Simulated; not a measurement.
# ZnO (P6_3mc): the host for defect calculations, part 3 of 3

Aim: the runs on the perfect crystal ZnO (P6_3mc) that a defect calculation needs first.

Plane-wave PAW DFT, r2SCAN; single point of the host's primitive cell on a dense mesh; PAW set soft_1 (the session's first sound run).

So far: The starting structure; Primitive cell on a dense mesh; Self-consistent run; Defect free supercell relaxed from its symmetric sites.

### Step 5. Defect free supercell relaxed from displaced atoms

This step: plane-wave PAW DFT, r2SCAN; relaxation of the defect-free supercell from random displacements, a test of the host's stability; PAW set soft_1.

pristine.rattled/input.yaml reads:

```yaml
crystal:
  lattice:
    - [9.5591161837, 0.0, 0.0]
    - [-4.7795580919, 8.2784374528, 0.0]
    - [0.0, 0.0, 10.2680507461]
  atoms:
    - { symbol: Zn, position: [0.2222222222, 0.1111111111, 0.250208758] }
    - { symbol: Zn, position: [0.1111111111, 0.2222222222, 0.000208758] }
    - { symbol: O, position: [0.2222222222, 0.1111111111, 0.439946242] }
    - { symbol: O, position: [0.1111111111, 0.2222222222, 0.189946242] }
    - { symbol: Zn, position: [0.2222222222, 0.1111111111, 0.750208758] }
    - { symbol: Zn, position: [0.1111111111, 0.2222222222, 0.500208758] }
    - { symbol: O, position: [0.2222222222, 0.1111111111, 0.939946242] }
    - { symbol: O, position: [0.1111111111, 0.2222222222, 0.689946242] }
    - { symbol: Zn, position: [0.2222222222, 0.4444444444, 0.250208758] }
    - { symbol: Zn, position: [0.1111111111, 0.5555555556, 0.000208758] }
    - { symbol: O, position: [0.2222222222, 0.4444444444, 0.439946242] }
    - { symbol: O, position: [0.1111111111, 0.5555555556, 0.189946242] }
    - { symbol: Zn, position: [0.2222222222, 0.4444444444, 0.750208758] }
    - { symbol: Zn, position: [0.1111111111, 0.5555555556, 0.500208758] }
    - { symbol: O, position: [0.2222222222, 0.4444444444, 0.939946242] }
    - { symbol: O, position: [0.1111111111, 0.5555555556, 0.689946242] }
    - { symbol: Zn, position: [0.2222222222, 0.7777777778, 0.250208758] }
    - { symbol: Zn, position: [0.1111111111, 0.8888888889, 0.000208758] }
    - { symbol: O, position: [0.2222222222, 0.7777777778, 0.439946242] }
    - { symbol: O, position: [0.1111111111, 0.8888888889, 0.189946242] }
    - { symbol: Zn, position: [0.2222222222, 0.7777777778, 0.750208758] }
    - { symbol: Zn, position: [0.1111111111, 0.8888888889, 0.500208758] }
    - { symbol: O, position: [0.2222222222, 0.7777777778, 0.939946242] }
    - { symbol: O, position: [0.1111111111, 0.8888888889, 0.689946242] }
    - { symbol: Zn, position: [0.5555555556, 0.1111111111, 0.250208758] }
    - { symbol: Zn, position: [0.4444444444, 0.2222222222, 0.000208758] }
    - { symbol: O, position: [0.5555555556, 0.1111111111, 0.439946242] }
    - { symbol: O, position: [0.4444444444, 0.2222222222, 0.189946242] }
    - { symbol: Zn, position: [0.5555555556, 0.1111111111, 0.750208758] }
    - { symbol: Zn, position: [0.4444444444, 0.2222222222, 0.500208758] }
    - { symbol: O, position: [0.5555555556, 0.1111111111, 0.939946242] }
    - { symbol: O, position: [0.4444444444, 0.2222222222, 0.689946242] }
    - { symbol: Zn, position: [0.5555555556, 0.4444444444, 0.250208758] }
    - { symbol: Zn, position: [0.4444444444, 0.5555555556, 0.000208758] }
    - { symbol: O, position: [0.5555555556, 0.4444444444, 0.439946242] }
    - { symbol: O, position: [0.4444444444, 0.5555555556, 0.189946242] }
    - { symbol: Zn, position: [0.5555555556, 0.4444444444, 0.750208758] }
    - { symbol: Zn, position: [0.4444444444, 0.5555555556, 0.500208758] }
    - { symbol: O, position: [0.5555555556, 0.4444444444, 0.939946242] }
    - { symbol: O, position: [0.4444444444, 0.5555555556, 0.689946242] }
    - { symbol: Zn, position: [0.5555555556, 0.7777777778, 0.250208758] }
    - { symbol: Zn, position: [0.4444444444, 0.8888888889, 0.000208758] }
    - { symbol: O, position: [0.5555555556, 0.7777777778, 0.439946242] }
    - { symbol: O, position: [0.4444444444, 0.8888888889, 0.189946242] }
    - { symbol: Zn, position: [0.5555555556, 0.7777777778, 0.750208758] }
    - { symbol: Zn, position: [0.4444444444, 0.8888888889, 0.500208758] }
    - { symbol: O, position: [0.5555555556, 0.7777777778, 0.939946242] }
    - { symbol: O, position: [0.4444444444, 0.8888888889, 0.689946242] }
    - { symbol: Zn, position: [0.8888888889, 0.1111111111, 0.250208758] }
    - { symbol: Zn, position: [0.7777777778, 0.2222222222, 0.000208758] }
    - { symbol: O, position: [0.8888888889, 0.1111111111, 0.439946242] }
    - { symbol: O, position: [0.7777777778, 0.2222222222, 0.189946242] }
    - { symbol: Zn, position: [0.8888888889, 0.1111111111, 0.750208758] }
    - { symbol: Zn, position: [0.7777777778, 0.2222222222, 0.500208758] }
    - { symbol: O, position: [0.8888888889, 0.1111111111, 0.939946242] }
    - { symbol: O, position: [0.7777777778, 0.2222222222, 0.689946242] }
    - { symbol: Zn, position: [0.8888888889, 0.4444444444, 0.250208758] }
    - { symbol: Zn, position: [0.7777777778, 0.5555555556, 0.000208758] }
    - { symbol: O, position: [0.8888888889, 0.4444444444, 0.439946242] }
    - { symbol: O, position: [0.7777777778, 0.5555555556, 0.189946242] }
    - { symbol: Zn, position: [0.8888888889, 0.4444444444, 0.750208758] }
    - { symbol: Zn, position: [0.7777777778, 0.5555555556, 0.500208758] }
    - { symbol: O, position: [0.8888888889, 0.4444444444, 0.939946242] }
    - { symbol: O, position: [0.7777777778, 0.5555555556, 0.689946242] }
    - { symbol: Zn, position: [0.8888888889, 0.7777777778, 0.250208758] }
    - { symbol: Zn, position: [0.7777777778, 0.8888888889, 0.000208758] }
    - { symbol: O, position: [0.8888888889, 0.7777777778, 0.439946242] }
    - { symbol: O, position: [0.7777777778, 0.8888888889, 0.189946242] }
    - { symbol: Zn, position: [0.8888888889, 0.7777777778, 0.750208758] }
    - { symbol: Zn, position: [0.7777777778, 0.8888888889, 0.500208758] }
    - { symbol: O, position: [0.8888888889, 0.7777777778, 0.939946242] }
    - { symbol: O, position: [0.7777777778, 0.8888888889, 0.689946242] }
basis:
  ecutwfc: 500
  xc_grid: 2
hamiltonian:
  xc: r2scan
  pseudopotentials: { kind: paw, paw: { folder: soft_1 } }
kpoints:
  mp_grid: { grid: [1, 1, 1], shift: [0.25, 0.25, 0.25] }
scf:
  occupations: { method: fermi_dirac, width: 0.01 }
  max_iter: 80
output:
  forces: true
relax:
  f_tol: 0.01
  max_steps: 120
  random_displacement: { amplitude: 0.08, seed: 8875 }
checkpoint:
  write: "../pristine.rattled.run"
  compress: false
  write_wavefunctions: false
  write_every: 100000
```

On the command line:

```
> dft run input.yaml --threads 8 --pin off --max-ram 15073MiB --backend cpu --events-out ev --progress --plain --runs-dir out
```

Numbers of over 12 decimals in the logs are rounded to 6 here.

The program printed:

```text
[...]
Crystal: 72 atoms, lattice volume = 812.558 Å³
Basis set: ecut = 500 eV, 20719 PW (Γ), exchange–correlation on 144×144×150 points (8 copies of the dense FFT grid, shifted against one another)
Bands: 396, of which v1, the nominal top of the filled ones, is band 324 counted from 1 (323 counted from 0)
Symmetry: 1 space group operations
k-points: 1
[...]
SCF iter   1: F=—  HF=-140231.250151 eV  |F-HF|=—  |Δ(HF+E_count)|=         —  Δρ=1.26e-1  dr2=6.83e1  dr2_τ=1.95e0  ethr=3.10e-3  ⟨swp⟩=6.0  Hψ=1701  notcnv=0  defer=6
[...]
SCF iter  11: F=-140214.068131 eV  HF=-140214.068131 eV  |F-HF|=5.28e-7  |Δ(HF+E_count)|=   5.61e-7  Δρ=1.25e-5  dr2=7.00e-7  dr2_τ=6.95e-8  ethr=3.86e-10  ⟨swp⟩=4.0  Hψ=1315  notcnv=0
SCF 1 converged in 11 iterations: F = -140214.068131 eV  dr2 = 7.00e-7
[...]
relax step   1: F+E_penalty+E_count = -140214.06813092 eV  Δ(F+E_penalty+E_count) = +0.000e0 eV  max|allowed force component| = 2.351e0 eV/Å  Δτ_max = 0.0000 Å  (11 SCF iters, dr2 threshold 2.50e-6 eV, accepted)
[... the SCF cycles and remarks between the steps are left out from here to the last step ...]
relax step   2: F+E_penalty+E_count = -140215.94396047 eV  Δ(F+E_penalty+E_count) = -1.876e0 eV  max|allowed force component| = 1.471e0 eV/Å  Δτ_max = 0.0486 Å  (6 SCF iters, dr2 threshold 1.00e-4 eV, accepted)
relax step   3: F+E_penalty+E_count = -140217.30393159 eV  Δ(F+E_penalty+E_count) = -1.360e0 eV  max|allowed force component| = 2.682e-2 eV/Å  Δτ_max = 0.0643 Å  (7 SCF iters, dr2 threshold 1.00e-4 eV, accepted)
relax step   4: F+E_penalty+E_count = -140217.30393709 eV  Δ(F+E_penalty+E_count) = -5.496e-6 eV  max|allowed force component| = 2.745e-2 eV/Å  Δτ_max = 0.0000 Å  (6 SCF iters, accepted)
SCF iter   1: F=—  HF=-140217.303700 eV  |F-HF|=—  |Δ(HF+E_count)|=         —  Δρ=4.39e-4  dr2=6.99e-4  dr2_τ=4.35e-3  ethr=1.35e-6  ⟨swp⟩=3.0  Hψ=776  notcnv=0  defer=45
[...]
SCF iter   7: F=-140217.304716 eV  HF=-140217.304716 eV  |F-HF|=9.02e-10  |Δ(HF+E_count)|=   3.88e-8  Δρ=8.99e-7  dr2=6.03e-9  dr2_τ=1.60e-10  ethr=1.54e-11  ⟨swp⟩=4.0  Hψ=1221  notcnv=0
SCF 5 converged in 7 iterations: F = -140217.304716 eV  dr2 = 6.03e-9
relax step   5: F+E_penalty+E_count = -140217.30471605 eV  Δ(F+E_penalty+E_count) = -7.790e-4 eV  max|allowed force component| = 9.382e-3 eV/Å  Δτ_max = 0.0042 Å  (7 SCF iters, accepted)
[...]
SCF iter   2: F=-140217.304716 eV  HF=-140217.304716 eV  |F-HF|=4.66e-10  |Δ(HF+E_count)|=  6.98e-10  Δρ=5.14e-7  dr2=2.63e-9  dr2_τ=5.71e-11  ethr=1.00e-12  ⟨swp⟩=2.0  Hψ=724  notcnv=0
SCF 6 converged in 2 iterations: F = -140217.304716 eV  dr2 = 2.63e-9
SCF converged after 2 iterations
Free energy (F): -140217.304716 eV
[...]
Internal energy: -140217.304716 eV  (E = F + TS)
E sigma→0 (E₀):  -140217.304716 eV
Fermi energy:    8.849156 eV
[...]
--- Forces (eV/Å), atoms counted from 1 ---
  atom   1  Zn    -0.00070792    -0.00166959    -0.00192766
  atom   2  Zn    -0.00466264    -0.00136170     0.00009329
  atom   3  O      0.00494807     0.00475485    -0.00140836
  atom   4  O     -0.00124099     0.00346181    -0.00050772
  atom   5  Zn    -0.00099310    -0.00236858     0.00724042
  atom   6  Zn    -0.00215218     0.00167291     0.00142377
  atom   7  O      0.00068521     0.00127474     0.00137819
  atom   8  O      0.00409878    -0.00231333    -0.00343227
  atom   9  Zn     0.00200285    -0.00172077    -0.00188353
  atom  10  Zn     0.00755554     0.00411719    -0.00125728
  atom  11  O     -0.00235465     0.00588049     0.00329184
  atom  12  O     -0.00173831    -0.00185530    -0.00306547
  atom  13  Zn    -0.00447742     0.00017402    -0.00235869
  atom  14  Zn    -0.00575438    -0.00222173     0.00060380
  atom  15  O      0.00213624    -0.00007341    -0.00124476
  atom  16  O      0.00772144    -0.00616474     0.00573634
  atom  17  Zn    -0.00687102    -0.00253642     0.00315274
  atom  18  Zn     0.00322609    -0.00375723    -0.00270582
  atom  19  O      0.00094058     0.00257887     0.00539295
  atom  20  O      0.00152379    -0.00460619    -0.00348687
  atom  21  Zn    -0.00505246     0.00096907    -0.00925448
  atom  22  Zn    -0.00518754     0.00293855    -0.00012195
  atom  23  O     -0.00316000     0.00156976    -0.00236377
  atom  24  O      0.00124374    -0.00215140     0.00460981
  atom  25  Zn    -0.00067435    -0.00322349     0.00158154
  atom  26  Zn    -0.00366670     0.00385432    -0.00212703
  atom  27  O     -0.00078368     0.00168569     0.00187014
  atom  28  O      0.00289930     0.00155557    -0.00158005
  atom  29  Zn     0.00453550    -0.00897291     0.00195055
  atom  30  Zn    -0.00191513     0.00068928     0.00408806
  atom  31  O      0.00336573    -0.00046505    -0.00258238
  atom  32  O      0.00153577     0.00413562    -0.00395638
  atom  33  Zn     0.00433908    -0.00287498    -0.00462025
  atom  34  Zn     0.00202589     0.00078588     0.00254652
  atom  35  O     -0.00025119    -0.00413777     0.00262198
  atom  36  O      0.00014854     0.00256291     0.00068572
  atom  37  Zn    -0.00256831    -0.00801237     0.00841573
  atom  38  Zn    -0.00161194    -0.00432231    -0.00293264
  atom  39  O      0.00804008     0.00163572    -0.00285669
  atom  40  O      0.00193650     0.00308857    -0.00257673
[...]
atom  61  Zn    -0.00938314    -0.00074418     0.00278435
  atom  62  Zn    -0.00320696     0.00444134     0.00131418
  atom  63  O      0.00380944    -0.00057927     0.00029421
  atom  64  O      0.00346004     0.00259957    -0.00209503
  atom  65  Zn    -0.00395584     0.00062743    -0.00140845
  atom  66  Zn    -0.00428155     0.00254505    -0.00334742
  atom  67  O      0.00107765    -0.00101228    -0.00096275
  atom  68  O     -0.00071356    -0.00040266    -0.00354665
  atom  69  Zn    -0.00077083    -0.00639546    -0.00136083
  atom  70  Zn    -0.00652059     0.00403992     0.00615058
  atom  71  O     -0.00329458     0.00302145     0.00004270
  atom  72  O      0.00073719     0.00661897    -0.00060777
  max |Σ_I F_I| component: 1.08e-3 eV/Å
--- Relaxed structure (5 steps of the walk, 5 accepted, 0 SCFs on fresh bases) ---
  F+E_penalty+E_count = -140217.30471605 eV   max|allowed force component| = 9.382e-3 eV/Å
  atoms:
    - { symbol: Zn, position: [0.222334, 0.110926, 0.250226] }
    - { symbol: Zn, position: [0.110625, 0.222383, -6.20221042785115e-5] }
    - { symbol: O, position: [0.221681, 0.111100, 0.440049] }
    - { symbol: O, position: [0.111202, 0.221994, 0.189809] }
    - { symbol: Zn, position: [0.222307, 0.110999, 0.749781] }
    - { symbol: Zn, position: [0.110553, 0.222324, 0.500079] }
    - { symbol: O, position: [0.221685, 0.111183, 0.939692] }
    - { symbol: O, position: [0.111028, 0.222188, 0.689945] }
    - { symbol: Zn, position: [0.222271, 0.444173, 0.249983] }
    - { symbol: Zn, position: [0.110059, 0.555678, 0.000196] }
    - { symbol: O, position: [0.221937, 0.444417, 0.439818] }
    - { symbol: O, position: [0.111145, 0.555440, 0.190019] }
    - { symbol: Zn, position: [0.222277, 0.444334, 0.750125] }
    - { symbol: Zn, position: [0.111024, 0.555863, 0.499870] }
    - { symbol: O, position: [0.221350, 0.444614, 0.939960] }
    - { symbol: O, position: [0.111355, 0.555741, 0.689721] }
    - { symbol: Zn, position: [0.222819, 0.777757, 0.249796] }
    - { symbol: Zn, position: [0.110588, 0.889170, 0.000105] }
    - { symbol: O, position: [0.222059, 0.777939, 0.439645] }
    - { symbol: O, position: [0.111409, 0.888845, 0.189941] }
    - { symbol: Zn, position: [0.222604, 0.777697, 0.750398] }
    - { symbol: Zn, position: [0.110818, 0.888839, 0.500031] }
    - { symbol: O, position: [0.221875, 0.777939, 0.940183] }
    - { symbol: O, position: [0.111367, 0.888740, 0.689858] }
    - { symbol: Zn, position: [0.555904, 0.111208, 0.249916] }
    - { symbol: Zn, position: [0.443736, 0.222363, 0.000129] }
    - { symbol: O, position: [0.555243, 0.111546, 0.439780] }
    - { symbol: O, position: [0.444458, 0.222184, 0.189979] }
    - { symbol: Zn, position: [0.555638, 0.111352, 0.750090] }
    - { symbol: Zn, position: [0.444014, 0.222668, 0.499840] }
    - { symbol: O, position: [0.555130, 0.111478, 0.939954] }
    - { symbol: O, position: [0.444459, 0.222304, 0.689739] }
    - { symbol: Zn, position: [0.555571, 0.444441, 0.250068] }
    - { symbol: Zn, position: [0.443569, 0.555905, -9.398815380017992e-5] }
    - { symbol: O, position: [0.555278, 0.444941, 0.439894] }
    - { symbol: O, position: [0.444434, 0.555526, 0.189782] }
    - { symbol: Zn, position: [0.555713, 0.444531, 0.749882] }
    - { symbol: Zn, position: [0.444064, 0.556071, 0.500131] }
    - { symbol: O, position: [0.554478, 0.444471, 0.939799] }
    - { symbol: O, position: [0.444401, 0.555610, 0.689960] }
    - { symbol: Zn, position: [0.555908, 0.777644, 0.250119] }
    - { symbol: Zn, position: [0.444190, 0.889298, 4.458791325663231e-6] }
    - { symbol: O, position: [0.555150, 0.778189, 0.439945] }
    - { symbol: O, position: [0.444952, 0.889005, 0.189861] }
    - { symbol: Zn, position: [0.555906, 0.777938, 0.749942] }
    - { symbol: Zn, position: [0.444069, 0.889496, 0.500127] }
    - { symbol: O, position: [0.555284, 0.778081, 0.939797] }
    - { symbol: O, position: [0.444655, 0.889078, 0.689934] }
    - { symbol: Zn, position: [0.889053, 0.110923, 0.249997] }
    - { symbol: Zn, position: [0.777448, 0.222266, -0.000115] }
    - { symbol: O, position: [0.888412, 0.111098, 0.439877] }
    - { symbol: O, position: [0.778041, 0.222172, 0.189773] }
    - { symbol: Zn, position: [0.888810, 0.110602, 0.749973] }
    - { symbol: Zn, position: [0.777315, 0.222258, 0.500102] }
    - { symbol: O, position: [0.888345, 0.110866, 0.939864] }
    - { symbol: O, position: [0.777792, 0.221950, 0.689938] }
    - { symbol: Zn, position: [0.888941, 0.444274, 0.250174] }
    - { symbol: Zn, position: [0.776570, 0.555231, -0.000128] }
    - { symbol: O, position: [0.888667, 0.444492, 0.440006] }
    - { symbol: O, position: [0.777721, 0.555217, 0.189743] }
    - { symbol: Zn, position: [0.889288, 0.444235, 0.749861] }
    - { symbol: Zn, position: [0.777421, 0.555551, 0.500101] }
    - { symbol: O, position: [0.888122, 0.444442, 0.939737] }
    - { symbol: O, position: [0.777865, 0.555318, 0.689947] }
    - { symbol: Zn, position: [0.889259, 0.777335, 0.250019] }
    - { symbol: Zn, position: [0.777365, 0.888753, 0.000211] }
    - { symbol: O, position: [0.888649, 0.777710, 0.439863] }
    - { symbol: O, position: [0.778087, 0.888634, 0.190047] }
    - { symbol: Zn, position: [0.889260, 0.777571, 0.750090] }
    - { symbol: Zn, position: [0.777464, 0.888828, 0.499798] }
    - { symbol: O, position: [0.888441, 0.777569, 0.939937] }
    - { symbol: O, position: [0.777947, 0.888487, 0.689706] }
```

Run time: 69 s. Hardware: 8 threads of Arm Neoverse V2, shared host; peak memory 2.5 GiB.

The steps of the relaxation:

```csv
step,energy less that of the first step (eV),largest force component (eV/Å)
1,0.0000,2.3506
2,-1.8758,1.4710
3,-3.2358,0.0268
4,-3.2358,0.0274
5,-3.2366,0.0094
```

The relaxation ends 45 meV an atom lower than the displaced start, with a largest force component of 0.0094 eV/Å.

### Step 6. What came out

```
supercell relaxed in its symmetry less the displaced and relaxed one : 0.001 eV
energy an atom at one point at (¼, ¼, ¼) less that on the dense mesh : -0.008 eV
```

What this shows: Step 5: The energy fell by 3.237 eV from the randomly displaced start; against the sites as typed, Zn10 ends farthest off, by 0.01 Å, once the mean shift is taken out. The displaced cell ends within 0.01 eV of the symmetric one relaxed in its symmetry, so no lower structure shows in this supercell. All at zero temperature.

[Logs are printed without paths, hosts, clocks, repeated set-up lines and the standing remarks that a program may print on its own settings, such as how far it seeks lower states.]

[Hosts, paths, dates, database ids (printed as entryN), source tags and the programs' standing remarks are cut or masked in the printed files.]

[Runs of the host that timed out are not shown.]

[For some hosts the program warned that the k-mesh of the response run may be too coarse for force constants and the static dielectric constant; such warnings are not always shown.]

[The program warned that the k-mesh of a response run behind this text may be too coarse: force constants, and the static dielectric constant and all else formed from them, are not shown converged.]
